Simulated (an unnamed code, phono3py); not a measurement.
# AlAs: lattice thermal conductivity, full xx against temperature, fitted and tested on a withheld row

System: AlAs, 1 Al and 1 As in the cell, space group F-43m. Cell as run: a = 3.980, b = 3.980, c = 3.980 Å, angles 60.0, 60.0, 60.0°, 2 atoms. From the study “AlAs (F-43m): lattice thermal conductivity”.

Method: DFT LDA, scalar-relativistic, plane waves, PAW (unnamed code). Settings shared by all rows: cutoff 420 eV, 6×6×6 k-mesh, fixed occupations, search for lower states off, third order supercell 3×3×3, pair cutoff 4.13 Å, distances inside cutoff 2, atoms in the supercell 54, q-mesh of the transport sums 19×19×19, isotopes natural, dipole term asked on, 6×6×6 q-mesh, PAW set soft 2. The program's warnings: phonon interpolation lacks quadrupole term, rigid motions undeclared and third order batch solves more supercells. A measured thermal conductivity near room temperature is 98 W/m/K (arXiv:1611.05714); the calculated 75.5 W/m/K differs by -23 %. Missing scattering can't explain a value that is too low; the supercell, the cutoff, the meshes, the functional and the use of 0 K frequencies can. The conductivities include the coherence part between close branches; the shares for grains, isotopes, branches and paths are of the relaxation-time populations alone. Cubic couplings among atoms farther apart than the pair cutoff are dropped, and neither the cutoff nor the q-mesh was shown to be converged here.

Computed values, one withheld:

```tsv
temperature (K)	lattice thermal conductivity, full xx (W/m/K)
100	298.6
150	167.4
200	118.0
300	75.5
400	55.9
500	44.5
600	?
800	27.7
```

Q: What lattice thermal conductivity, full xx should the row at temperature = 600 K hold? Fit a suitable law to the other rows.

**Law.** When phonons scatter mainly on other phonons, their number grows with T and κ falls roughly as 1/T at high temperature, a straight line of ln κ against ln T. Only rows from 300 K up are used. In symbols, ln κ = c0 + c1 ln T, with lattice thermal conductivity, full xx in W/m/K.

**Fit.** Least squares on 4 rows: the means are 6.14863 for ln T and 3.86615 for ln κ; the sums about the means are Sxx = 0.514179 and Sxy = -0.52508. So c1 = Sxy/Sxx = -1.0212 and c0 = 3.86615 − c1 × 6.14863 = 10.145.

```tsv
temperature (K)	ln T	ln κ	computed	fit	computed − fit
300	5.7038	4.3241	75.5	75.21	0.29
400	5.9915	4.0236	55.9	56.06	-0.16
500	6.2146	3.7955	44.5	44.64	-0.14
800	6.6846	3.3214	27.7	27.62	0.08
```

The exponent is c1 = -1.02, against −1 for the simple law.

**Prediction.** At temperature = 600 K, ln T = 6.3969, the fit gives ln κ = 3.6125, so the law predicts 37.06 W/m/K. The computed value is 37.0 W/m/K, within one unit of its last digit of the prediction. The row lies between fitted rows, so this is an interpolation.

Measured cost: 63 min on 4 threads of Arm Neoverse V2, shared host (unnamed code, finite-displacement phonons and thermal conductivity, LDA, AlAs, 2 atoms in the unit cell, k-mesh 6×6×6, cutoff 420 eV, q-mesh 6×6×6, third-order supercell 3×3×3, dense mesh 19×19×19).

[Logs are printed without paths, hosts, clocks, repeated set-up lines and the standing remarks that a program may print on its own settings, such as how far it seeks lower states.]

[Hosts, paths, dates, database ids (printed as entryN), source tags and the programs' standing remarks are cut or masked in the printed files.]

[A step with changed settings may run another functional than the one named; its input shows which.]
